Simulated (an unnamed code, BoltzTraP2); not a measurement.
## AlGaN2: band edges, effective masses and transport

Aim: where do the bands of AlGaN2 have their extrema, how heavy are electrons and holes, and what Seebeck coefficient follows?

Program: the unnamed code. Level of theory: DFT LDA, scalar-relativistic, plane waves, PAW. Results are calculated unless marked as measured.

## Step 1: The starting structure

The structure is trigonal, space group P3m1 (No. 156). The conventional cell has a = 3.145 Å, b = 3.145 Å, c = 5.097 Å, α = 90.00°, β = 90.00°, γ = 120.00°. Nearest to Al lie 4 N at 1.89 to 1.90 Å. Ga has 4 N at 1.93 to 1.96 Å nearest. Nearest to N lie 3 Al at 1.90 Å and 1 Ga at 1.96 Å. Nearest to N lie 1 Al at 1.89 Å and 3 Ga at 1.93 Å. Farther neighbours and most contacts between anions are not listed.

## Step 2: A first look on a coarse mesh

A cheap first run: it tells metal from semiconductor and sets the mesh and the occupations of what follows.

Contents of input.yaml:

```yaml
crystal:
  lattice:
    - [3.145283, 0.0, 0.0]
    - [-1.572641, 2.723895, 0.0]
    - [0.0, 0.0, 5.096894]
  atoms:
    - { symbol: Al, position: [0.0, 0.0, 0.999264] }
    - { symbol: Ga, position: [0.666667, 0.333333, 0.497174] }
    - { symbol: "N", position: [0.666667, 0.333333, 0.111804] }
    - { symbol: "N", position: [0.0, 0.0, 0.628158] }
kpoints:
  mp_grid: { grid: [6, 6, 4] }
hamiltonian:
  xc: lda
scf:
  occupations: { method: gaussian, width: 0.1 }
output:
  forces: true
  stress: true
  eigenvalues: true
```

On the command line:

```bash
$ dft run input.yaml --threads 2 --pin off --max-ram 5120MiB --backend cpu --events-out ev --progress --plain --runs-dir out
```

Numbers of over 12 decimals in the logs are rounded to 6 here.

The log of the run:

```text
Warning: the atoms were moved onto the symmetric positions of the space group found under crystal.symmetry.tolerance 1.0e-5 (fractional; no operation is sought that the atoms, as they stand in a round, miss by more than twice it, and no atom is moved by as much as it), and the run uses the moved positions. Before a round's move an operation carried an atom to 1.57e-6 Å from where it should land, the largest such dist [...]
Engine: dft, aarch64-unknown-linux-gnu
Pseudopotentials: kind: paw
Pseudopotential: Al, paw, valence charge 3, recommended cutoff 420 eV (normal), Al.paw
Pseudopotential: Ga, paw, valence charge 13, recommended cutoff 420 eV (normal), Ga.paw
Pseudopotential: N, paw, valence charge 5, recommended cutoff 420 eV (normal), N.paw
Functional definition: SPW92
  exchange = slater_x
  correlation = pw_c
Crystal: 4 atoms, lattice volume = 43.667 Å³
Basis set: ecut = 420 eV, 845 PW (Γ)
Bands: 17, of which v1, the nominal top of the filled ones, is band 13 counted from 1 (12 counted from 0)
Symmetry: 6 space group operations
Space group: P3m1 (ITA 156), of the structure as read, at distance tolerance 3.5e-5 Å
k-points: 24 of 144 (time reversal used)
Non-local potential: Al, projectors of the file, l = 0: 2, l = 1: 2, l = 2: 1
Non-local potential: Ga, projectors of the file, l = 0: 2, l = 1: 2, l = 2: 3, l = 3: 1
Non-local potential: N, projectors of the file, l = 0: 2, l = 1: 2, l = 2: 1
PAW form: soft (Blöchl's): semilocal exchange-correlation on the pseudo side does not see the compensation charge
PAW frozen core: Al, regenerated for the run's functional, and the local potential with it (the file was generated under x = pbe(κ = 0.804, μ = 0.219515), c = pbe(β = 0.066725))
PAW frozen core: Ga, regenerated for the run's functional, and the local potential with it (the file was generated under x = pbe(κ = 0.804, μ = 0.219515), c = pbe(β = 0.066725))
PAW frozen core: N, regenerated for the run's functional, and the local potential with it (the file was generated under x = pbe(κ = 0.804, μ = 0.219515), c = pbe(β = 0.066725))
PAW one-centre angular grid: Al, 110 points (default); XC on 64 Gauss nodes
PAW one-centre angular grid: Ga, 590 points (default); XC on 64 Gauss nodes
PAW one-centre angular grid: N, 110 points (default); XC on 64 Gauss nodes
Initial density: superposition of atomic densities (neutral atoms: chi_scale 0, normalization atom), corrected by the library's trained network
Initial wavefunctions: pseudopotential atomic-orbital guess
Functional: x = slater, c = lda
SCF iter   1: F=—  HF=-4971.920077 eV  |F-HF|=—  |Δ(HF+E_count)|=         —  Δρ=1.17e-2  dr2=6.35e-2  ethr=1.77e-3  ⟨swp⟩=5.1  Hψ=1997  notcnv=0
preconditioner: auto → none  [insulator: Δε(μ)=2.816 eV  Ē_g=15.519 eV  σ=0.100 eV  W_gap=1.00  n_scr=10 (ndim 8)  ℏωp=28.7 eV  f_vac=0.000  D(μ)=0.00/eV (n_scr^D=0)  ε∞_Penn≈4.4]
SCF iter   2: F=—  HF=-4971.902025 eV  |F-HF|=—  |Δ(HF+E_count)|=   1.81e-2  Δρ=3.05e-3  dr2=3.20e-3  ethr=2.44e-4  ⟨swp⟩=2.1  Hψ=704  notcnv=0
SCF iter   3: F=—  HF=-4971.900909 eV  |F-HF|=—  |Δ(HF+E_count)|=   1.12e-3  Δρ=1.11e-3  dr2=2.19e-4  ethr=1.23e-5  ⟨swp⟩=2.2  Hψ=571  notcnv=0
SCF iter   4: F=—  HF=-4971.900846 eV  |F-HF|=—  |Δ(HF+E_count)|=   6.32e-5  Δρ=1.95e-4  dr2=1.32e-5  ethr=8.42e-7  ⟨swp⟩=2.3  Hψ=736  notcnv=0
SCF iter   5: F=—  HF=-4971.900829 eV  |F-HF|=—  |Δ(HF+E_count)|=   1.67e-5  Δρ=5.60e-5  dr2=7.07e-7  ethr=5.09e-8  ⟨swp⟩=2.0  Hψ=717  notcnv=0
SCF iter   6: F=-4971.900829 eV  HF=-4971.900829 eV  |F-HF|=7.58e-8  |Δ(HF+E_count)|=   5.35e-8  Δρ=9.61e-6  dr2=8.04e-8  ethr=3.85e-10  ⟨swp⟩=5.4  Hψ=1963  notcnv=0
SCF 1 converged in 6 iterations: F = -4971.900829 eV  dr2 = 8.04e-8
  greatest PAW one-centre occupation: 0.996 electrons in one spin orbital (limit 2), on the Ga atom at site 1 (counted from 0), in its partial waves of l = 2
SCF converged after 6 iterations
Free energy (F): -4971.900829 eV
Harris-Foulkes:  -4971.900829 eV  (|F-HF|=7.58e-8)
Internal energy: -4971.900829 eV  (E = F + TS)
E sigma→0 (E₀):  -4971.900829 eV
Fermi energy:    9.653868 eV
--- Per-component energies (eV) ---
  E_band       = -6.866738
  E_kinetic    = 405.462133
  E_local      = -2562.344539  (includes V_loc(G=0)·N_el)
  E_nonlocal   = 535.047891
  E_hartree    = 1161.156987
  E_xc         = -228.282661
  E_vxc        = -241.617371  (∫ρ·V_xc dr)
  E_paw        = -2597.069177  (= ΣΔE_a)
  E_vpaw       = -465.724287  (= ΣTr[D̂ρ^β])
  E_aug_tail   = 0.000123  (compensation charges beyond the density's cutoff)
  E_ewald      = -1687.815870
  E_core_change = 1.944285  (= ΣΔE_core)
  E_smearing   = -0.000000  (= −TS)
  E_closure    = 0.000000  (closes the sum)
  Σ components = -4971.900829   (vs F -4971.900829, Δ=0.00e0)
--- Forces (eV/Å), atoms counted from 1 ---
  atom   1  Al    -0.00000000     0.00000000     0.02455532
  atom   2  Ga     0.00000000    -0.00000000     0.01396424
  atom   3  N      0.00000000     0.00000000     0.13832362
  atom   4  N     -0.00000000    -0.00000000    -0.17699754
  max |Σ_I F_I| component: 1.54e-4 eV/Å
--- Stress (GPa, compression-positive) ---
       -5.055571      -0.000000      -0.000000
       -0.000000      -5.055571       0.000000
       -0.000000       0.000000      -4.897484
  P = ⅓ Tr σ = -5.0029 GPa (-50.029 kbar)
--- Band table (eV; the first three rows and the last of 24) ---
  k-point 0: bands = [... 9 lower, 7.1076, 8.0879, 8.2077, 8.2077, 11.0976, 13.6723, 17.7790, 18.5833]
  k-point 1: bands = [... 9 lower, 7.1966, 7.1966, 8.1121, 8.1121, 12.0993, 13.8017, 17.4154, 18.5562]
  k-point 2: bands = [... 9 lower, 7.3101, 7.3101, 7.9920, 7.9920, 13.0653, 13.8317, 17.0195, 17.7055]
  k-point 23: bands = [... 9 lower, 3.9828, 4.2342, 6.9065, 7.0997, 14.6541, 15.0456, 15.3688, 15.7478]
```

Elapsed: 1.4 s, on 2 threads of Arm Neoverse V2, shared host; peak memory 0.29 GiB; 2.1 s of CPU time.

In the SCF lines HF is the Harris–Foulkes energy and dr2 the Hartree energy of the density residual, in eV; the loop may stop once dr2 is under the threshold and the program's other checks hold. Hψ counts applications of the Hamiltonian.

A gap read on the k-mesh alone can miss the band edges.

Numbers from this step:

| Property | Result |
| --- | --- |
| free energy | -4971.9008 eV |
| pressure | -5.003 GPa |
| energy per atom | -1242.9752 eV |
| volume per atom | 10.92 Å³ |
| VBM k | 0, 0, 0 |
| CBM k | 0, 0, 0 |
| gap on the ground-state mesh | 2.890 eV |
| direct gap on the ground-state mesh | 2.890 eV |

Force by atom:

| atom | x (eV/Å) | y (eV/Å) | z (eV/Å) | size |
| --- | --- | --- | --- | --- |
| Al1 | 0.000 | 0.000 | 0.025 | 0.025 |
| Ga2 | 0.000 | 0.000 | 0.014 | 0.014 |
| N3 | 0.000 | 0.000 | 0.138 | 0.138 |
| N4 | 0.000 | 0.000 | -0.177 | 0.177 |

The cell starts stretched (-5.0 GPa), and the mesh shows a gap of 2.89 eV.

## Step 3: Relaxation

Band edges move by tens of meV for each per cent of volume, so cell and ions are relaxed before anything is read from the bands.

input.yaml, the sections that differ from step 2:

```yaml
kpoints:
  mp_grid: { grid: [9, 9, 6] }
scf:
  occupations: { method: gaussian, width: 0.02 }
output:
  forces: true
  stress: true
  eigenvalues: true
  write_density: true
  write_potential: true
  elf: true
  volumetric_format: npy
relax:
  adjacent_minimum: "off"
  f_tol: 0.005
  max_steps: 80
  cell: { stress_tol: 0.05 }
# crystal, hamiltonian: as in step 2
```

The log of the run:

```text
[...]
Crystal: 4 atoms, lattice volume = 43.667 Å³
Basis set: ecut = 420 eV, 845 PW (Γ)
Bands: 17, of which v1, the nominal top of the filled ones, is band 13 counted from 1 (12 counted from 0)
Symmetry: 6 space group operations
[...]
k-points: 62 of 486 (time reversal used)
[...]
SCF iter   1: F=—  HF=-4971.923010 eV  |F-HF|=—  |Δ(HF+E_count)|=         —  Δρ=1.18e-2  dr2=6.46e-2  ethr=1.77e-3  ⟨swp⟩=6.0  Hψ=5438  notcnv=0
[...]
SCF iter   6: F=-4971.903457 eV  HF=-4971.903457 eV  |F-HF|=8.05e-8  |Δ(HF+E_count)|=   4.63e-8  Δρ=9.94e-6  dr2=8.72e-8  ethr=3.85e-10  ⟨swp⟩=9.0  Hψ=7834  notcnv=0
SCF 1 converged in 6 iterations: F = -4971.903457 eV  dr2 = 8.72e-8
[...]
relax step   1: F+E_penalty+E_count = -4971.90345680 eV  Δ(F+E_penalty+E_count) = +0.000e0 eV  max|allowed force component| = 1.780e-1 eV/Å  Δτ_max = 0.0000 Å  P = -4.996 GPa  Ω = 43.667 Å³  (6 SCF iters, dr2 threshold 1.00e-7 eV, accepted)
Crystal: 4 atoms, lattice volume = 43.053 Å³
Basis set: ecut = 420 eV, 833 PW (Γ)
[...]
iter 1 solved again at ethr=1.85e-5 eV; its pass at ethr=3.10e-3 eV (dr2=4.82e-3 eV) is discarded
[...]
SCF iter   6: F=-4971.920685 eV  HF=-4971.920685 eV  |F-HF|=6.38e-10  |Δ(HF+E_count)|=   1.64e-9  Δρ=2.14e-6  dr2=9.85e-10  ethr=6.63e-11  ⟨swp⟩=4.6  Hψ=5656  notcnv=0
SCF 2 converged in 6 iterations: F = -4971.920685 eV  dr2 = 9.85e-10
relax step   2: F+E_penalty+E_count = -4971.92068471 eV  Δ(F+E_penalty+E_count) = -1.723e-2 eV  max|allowed force component| = 6.475e-2 eV/Å  Δτ_max = 0.0045 Å  P = -2.189 GPa  Ω = 43.053 Å³  energy of the carried Pulay correction = +2.506e-3 eV  (6 SCF iters, dr2 threshold 4.00e-7 eV, accepted)
Crystal: 4 atoms, lattice volume = 42.586 Å³
[...]
SCF iter   6: F=-4971.925833 eV  HF=-4971.925833 eV  |F-HF|=1.60e-10  |Δ(HF+E_count)|=  5.09e-10  Δρ=1.56e-6  dr2=4.59e-10  ethr=3.91e-11  ⟨swp⟩=4.2  Hψ=5597  notcnv=0
SCF 3 converged in 6 iterations: F = -4971.925833 eV  dr2 = 4.59e-10
relax step   3: F+E_penalty+E_count = -4971.92583277 eV  Δ(F+E_penalty+E_count) = -5.148e-3 eV  max|allowed force component| = 9.108e-3 eV/Å  Δτ_max = 0.0022 Å  P = +0.083 GPa  Ω = 42.586 Å³  energy of the carried Pulay correction = +4.437e-3 eV  (6 SCF iters, dr2 threshold 4.00e-7 eV, accepted)
[...]
relax step   4: F+E_penalty+E_count = -4971.92576904 eV  Δ(F+E_penalty+E_count) = +6.373e-5 eV  max|allowed force component| = 2.617e-3 eV/Å  Δτ_max = 0.0003 Å  P = -0.001 GPa  Ω = 42.603 Å³  energy of the carried Pulay correction = +4.367e-3 eV  (6 SCF iters, accepted)
[...]
relax step   5: F+E_penalty+E_count = -4971.92174580 eV  Δ(F+E_penalty+E_count) = +4.023e-3 eV  max|allowed force component| = 2.958e-3 eV/Å  Δτ_max = 0.0000 Å  P = -0.140 GPa  Ω = 42.603 Å³  stress off target by 1.42e-1 GPa  SCF on the basis re-selected at this cell (its energy is not comparable with the rows above)  (6 SCF iters)
[...]
relax step   6: F+E_penalty+E_count = -4971.92187627 eV  Δ(F+E_penalty+E_count) = -1.305e-4 eV  max|allowed force component| = 1.055e-3 eV/Å  Δτ_max = 0.0003 Å  P = +0.001 GPa  Ω = 42.574 Å³  energy of the carried Pulay correction = +1.195e-4 eV  (6 SCF iters, accepted)
[...]
relax step   7: F+E_penalty+E_count = -4971.92187877 eV  Δ(F+E_penalty+E_count) = -2.503e-6 eV  max|allowed force component| = 1.511e-3 eV/Å  Δτ_max = 0.0002 Å  P = +0.002 GPa  Ω = 42.574 Å³  energy of the carried Pulay correction = +1.201e-4 eV  (6 SCF iters, accepted)
[...]
SCF iter   7: F=-4971.921735 eV  HF=-4971.921735 eV  |F-HF|=1.82e-12  |Δ(HF+E_count)|=  9.09e-13  Δρ=2.51e-9  dr2=2.14e-15  ethr=1.00e-12  ⟨swp⟩=2.5  Hψ=3225  notcnv=0
SCF 8 converged in 7 iterations: F = -4971.921735 eV  dr2 = 2.14e-15
relax step   8: F+E_penalty+E_count = -4971.92173529 eV  Δ(F+E_penalty+E_count) = +1.435e-4 eV  max|allowed force component| = 1.503e-3 eV/Å  Δτ_max = 0.0000 Å  P = -0.001 GPa  Ω = 42.574 Å³  stress off target by 3.12e-3 GPa  SCF on the basis re-selected at this cell (its energy is not comparable with the rows above)  (7 SCF iters)
[...]
SCF converged after 7 iterations
Free energy (F): -4971.921735 eV
[...]
Internal energy: -4971.921735 eV  (E = F + TS)
E sigma→0 (E₀):  -4971.921735 eV
Fermi energy:    10.092258 eV
[...]
--- Forces (eV/Å), atoms counted from 1 ---
  atom   1  Al     0.00000000    -0.00000000    -0.00009898
  atom   2  Ga    -0.00000000     0.00000000     0.00060188
  atom   3  N      0.00000000    -0.00000000     0.00100633
  atom   4  N      0.00000000    -0.00000000    -0.00150055
  max |Σ_I F_I| component: 8.69e-6 eV/Å
--- Stress (GPa, compression-positive) ---
        0.000385      -0.000000      -0.000000
       -0.000000       0.000385       0.000000
       -0.000000       0.000000      -0.003118
  P = ⅓ Tr σ = -0.0008 GPa (-0.008 kbar)
--- Band table (eV; the first three rows and the last of 62) ---
  k-point 0: bands = [... 9 lower, 7.4129, 8.4351, 8.5491, 8.5491, 11.6353, 14.1898, 18.3129, 19.0888]
  k-point 1: bands = [... 9 lower, 7.4556, 7.7869, 8.5029, 8.5029, 12.1629, 14.2589, 18.1358, 19.0618]
  k-point 2: bands = [... 9 lower, 7.5557, 7.5557, 8.3966, 8.3966, 13.0802, 14.3719, 17.7632, 18.6485]
  k-point 61: bands = [... 9 lower, 4.1738, 4.4812, 7.2255, 7.4009, 15.2052, 15.4279, 15.8483, 16.1901]
--- Relaxed structure (6 steps of the walk, 6 accepted, 2 SCFs on fresh bases) ---
  F+E_penalty+E_count = -4971.92173529 eV   max|allowed force component| = 1.503e-3 eV/Å   (the final SCF, on the basis selected at the relaxed cell)
  cell:  # Å, volume = 42.5741 Å³
    - [3.119160, -2.8627753894895024e-7, -9.771850071800574e-19]
    - [-1.559580, 2.701272, 4.80012179089397e-19]
    - [-1.5835167730278423e-18, 0, 5.052888]
  atoms:
    - { symbol: Al, position: [-2.7749678343240616e-17, 1.8501567351399898e-17, 0.999497] }
    - { symbol: Ga, position: [0.666667, 0.333333, 0.497177] }
    - { symbol: N, position: [0.666667, 0.333333, 0.112862] }
    - { symbol: N, position: [-2.778837704891115e-17, 1.851573204396168e-17, 0.626864] }
```

Elapsed: 20 s, on 2 threads; peak memory 0.36 GiB.

Step by step:

| step | energy less that of the first step (eV) | largest force component (eV/Å) | pressure (GPa) | volume (Å³) |
| --- | --- | --- | --- | --- |
| 1 | 0.0000 | 0.1780 | -5.00 | 43.67 |
| 2 | -0.0172 | 0.0647 | -2.19 | 43.05 |
| 3 | -0.0224 | 0.0091 | 0.08 | 42.59 |
| 4 | -0.0223 | 0.0026 | 0.00 | 42.60 |
| 5* | -0.0183 | 0.0030 | -0.14 | 42.60 |
| 6 | -0.0184 | 0.0011 | 0.00 | 42.57 |
| 7 | -0.0184 | 0.0015 | 0.00 | 42.57 |
| 8* | -0.0183 | 0.0015 | 0.00 | 42.57 |

Relaxation steps marked * repeat the geometry before them on a plane-wave basis chosen anew for their cell, so energy and pressure can jump there.

Forces are held to the 6 operations that the run works with; a distortion that breaks them can't arise in this run.

| conventional cell, symmetrised | before | after | change |
| --- | --- | --- | --- |
| a (Å) | 3.145 | 3.119 | -0.8 % |
| b (Å) | 3.145 | 3.119 | -0.8 % |
| c (Å) | 5.097 | 5.053 | -0.9 % |
| volume (Å³/atom) | 10.92 | 10.64 | -2.5 % |

Final coordinates:

```xyz
4
Lattice="3.1192 0.0000 0.0000 -1.5596 2.7013 0.0000 0.0000 0.0000 5.0529" Properties=species:S:1:pos:R:3 pbc="T T T"
Al    0.0000    0.0000    5.0503
Ga    1.5596    0.9004    2.5122
N     1.5596    0.9004    0.5703
N     0.0000    0.0000    3.1675
```

Numbers from this step:

```yaml
free_energy: -4971.9217 eV
pressure: -7.83e-4 GPa
energy_per_atom: -1242.9804 eV
volume_per_atom: 10.64 Å³
gap_on_the_ground_state_mesh: 3.086 eV
direct_gap_on_the_ground_state_mesh: 3.086 eV
```

ELF in the ac plane at fractional y = 0.000, with atoms of Al and N within 0.2 Å of it. It is the smooth field of the valence electrons, not physical close to the nuclei.

Ten even steps from '0' (0.00) to '9' (0.90):
```
0000255666552000
0000123333321000
3322111111111223
9875311000113578
9997521000125799
9998641000146899
9998752101257899
5788863111368887
0268863212368862
0168863212368861
2479853222358974
7889742222247988
8888632222236888
7776422222224677
5554222222222455
2222111222111222
1111111222111111
0000112222211000
0001123444321100
0112345555543211
0123456666654321
0024677777776420
0014778888876410
0003788888887300
0002688888886200
0000477777774000
```
Columns run along a (3.1 Å), rows up along c (5.1 Å). Atoms in or near the plane, at fractional coordinates: Al at (0.00, 0.00), N at (0.00, 0.63).

Valence density in the ac plane at fractional y = 0.000, with atoms of Al and N within 0.2 Å of it. It is the smooth field of the valence electrons, not physical close to the nuclei.

Values in e/Å³, 22 rows by 16 columns, each cell a mean:
```
0.1 0.1 0.1 0.1 0.2 0.2 0.2 0.2 0.2 0.2 0.2 0.2 0.2 0.1 0.1 0.1
0.1 0.1 0.1 0.2 0.2 0.2 0.2 0.1 0.1 0.1 0.2 0.2 0.2 0.2 0.1 0.1
0.3 0.3 0.3 0.2 0.2 0.1 0.1 0.1 0.1 0.1 0.1 0.1 0.2 0.2 0.3 0.3
0.6 0.6 0.5 0.3 0.2 0.2 0.1 0.1 0.1 0.1 0.1 0.2 0.2 0.3 0.5 0.6
1.2 1.1 0.8 0.5 0.3 0.2 0.1 0.1 0.1 0.1 0.1 0.2 0.3 0.5 0.8 1.1
2.4 2.1 1.4 0.8 0.5 0.3 0.2 0.1 0.1 0.1 0.2 0.3 0.5 0.8 1.4 2.1
3.6 3.3 2.4 1.3 0.7 0.4 0.2 0.2 0.1 0.2 0.2 0.4 0.7 1.3 2.4 3.3
3.7 3.6 2.9 1.6 0.8 0.5 0.3 0.2 0.2 0.2 0.3 0.5 0.8 1.6 2.9 3.6
3.5 3.5 2.7 1.6 0.9 0.5 0.4 0.3 0.3 0.3 0.4 0.5 0.9 1.6 2.7 3.5
2.9 2.6 1.9 1.2 0.7 0.5 0.4 0.4 0.4 0.4 0.4 0.5 0.7 1.2 1.9 2.6
1.5 1.4 1.1 0.7 0.5 0.4 0.4 0.4 0.4 0.4 0.4 0.4 0.5 0.7 1.1 1.4
0.6 0.6 0.5 0.4 0.3 0.3 0.3 0.4 0.4 0.4 0.3 0.3 0.3 0.4 0.5 0.6
0.3 0.3 0.2 0.2 0.2 0.2 0.2 0.3 0.3 0.3 0.2 0.2 0.2 0.2 0.2 0.3
0.1 0.1 0.1 0.1 0.1 0.2 0.2 0.2 0.2 0.2 0.2 0.2 0.1 0.1 0.1 0.1
0.1 0.1 0.1 0.1 0.1 0.1 0.2 0.2 0.2 0.2 0.2 0.1 0.1 0.1 0.1 0.1
0.1 0.1 0.1 0.1 0.1 0.1 0.2 0.2 0.2 0.2 0.2 0.1 0.1 0.1 0.1 0.1
0.1 0.1 0.1 0.1 0.2 0.2 0.2 0.3 0.3 0.3 0.2 0.2 0.2 0.1 0.1 0.1
0.1 0.1 0.1 0.2 0.2 0.3 0.3 0.4 0.4 0.4 0.3 0.3 0.2 0.2 0.1 0.1
0.1 0.1 0.2 0.2 0.3 0.4 0.4 0.5 0.5 0.5 0.4 0.4 0.3 0.2 0.2 0.1
0.1 0.1 0.1 0.2 0.3 0.4 0.5 0.5 0.5 0.5 0.5 0.4 0.3 0.2 0.1 0.1
0.1 0.1 0.1 0.2 0.3 0.4 0.4 0.5 0.5 0.5 0.4 0.4 0.3 0.2 0.1 0.1
0.1 0.1 0.1 0.1 0.2 0.3 0.3 0.4 0.4 0.4 0.3 0.3 0.2 0.1 0.1 0.1
```
Columns run along a (3.1 Å), rows up along c (5.1 Å). Atoms in or near the plane, at fractional coordinates: Al at (0.00, 0.00), N at (0.00, 0.63).

Electrostatic potential energy in the ac plane at fractional y = 0.000, with atoms of Al and N within 0.2 Å of it. With pseudopotentials it is smooth inside the atoms' cores, unlike the true potential.

Ten even steps from '_' (-41 eV) to '@' (12 eV):
```
@@%%##****%%@@@@@@@@@@%%****##%%
####****##%%@@@@@@@@@@%%##****##
********%%@@@@@@@@@@@@@@%%******
****##%%%%@@@@@@@@@@@@@@%%%%##**
%%%%%%@@@@@@@@@@@@@@@@@@@@@@%%%%
####%%@@@@@@@@@@@@@@@@@@@@@@%%##
--==**%%@@@@@@@@@@@@@@@@@@%%**==
____::**@@@@@@@@@@@@@@@@@@**::__
______++%%@@@@@@@@@@@@@@%%++____
______==%%@@@@@@%%@@@@@@%%==____
____..**%%@@%%%%%%%%%%@@%%**..__
..::==%%@@%%%%######%%%%@@##==::
****%%@@@@%%%%######%%%%@@@@%%**
@@@@@@@@@@%%%%######%%%%@@@@@@@@
@@@@@@@@@@@@%%%%##%%%%@@@@@@@@@@
@@@@@@@@@@@@@@%%%%%%@@@@@@@@@@@@
@@@@@@@@@@@@@@@@@@@@@@@@@@@@@@@@
@@@@@@@@@@@@@@@@@@@@@@@@@@@@@@@@
@@@@@@@@@@@@@@@@@@@@@@@@@@@@@@@@
@@@@@@@@@@@@@@@@@@@@@@@@@@@@@@@@
##%%%%@@@@@@@@@@@@@@@@@@@@@@%%%%
****##%%%%@@@@@@@@@@@@@@%%%%##**
********%%@@@@@@@@@@@@@@%%******
####****##%%@@@@@@@@@@%%##****##
@@%%##****%%@@@@@@@@@@%%****##%%
@@@@##****%%@@@@@@@@@@%%****##@@
```
Columns run along a (3.1 Å; values clipped at the 3rd and 97th percentile), rows up along c (5.1 Å). Atoms in or near the plane, at fractional coordinates: Al at (0.00, 0.00), N at (0.00, 0.63).

(Continued in part 2 of 3.)

[Launcher and loader lines and one remark on files are left out of these logs.]

[Logs are printed without paths, hosts, clocks, repeated set-up lines and the standing remarks that a program may print on its own settings, such as how far it seeks lower states.]

[Hosts, paths, dates, database ids (printed as entryN), source tags and the programs' standing remarks are cut or masked in the printed files.]
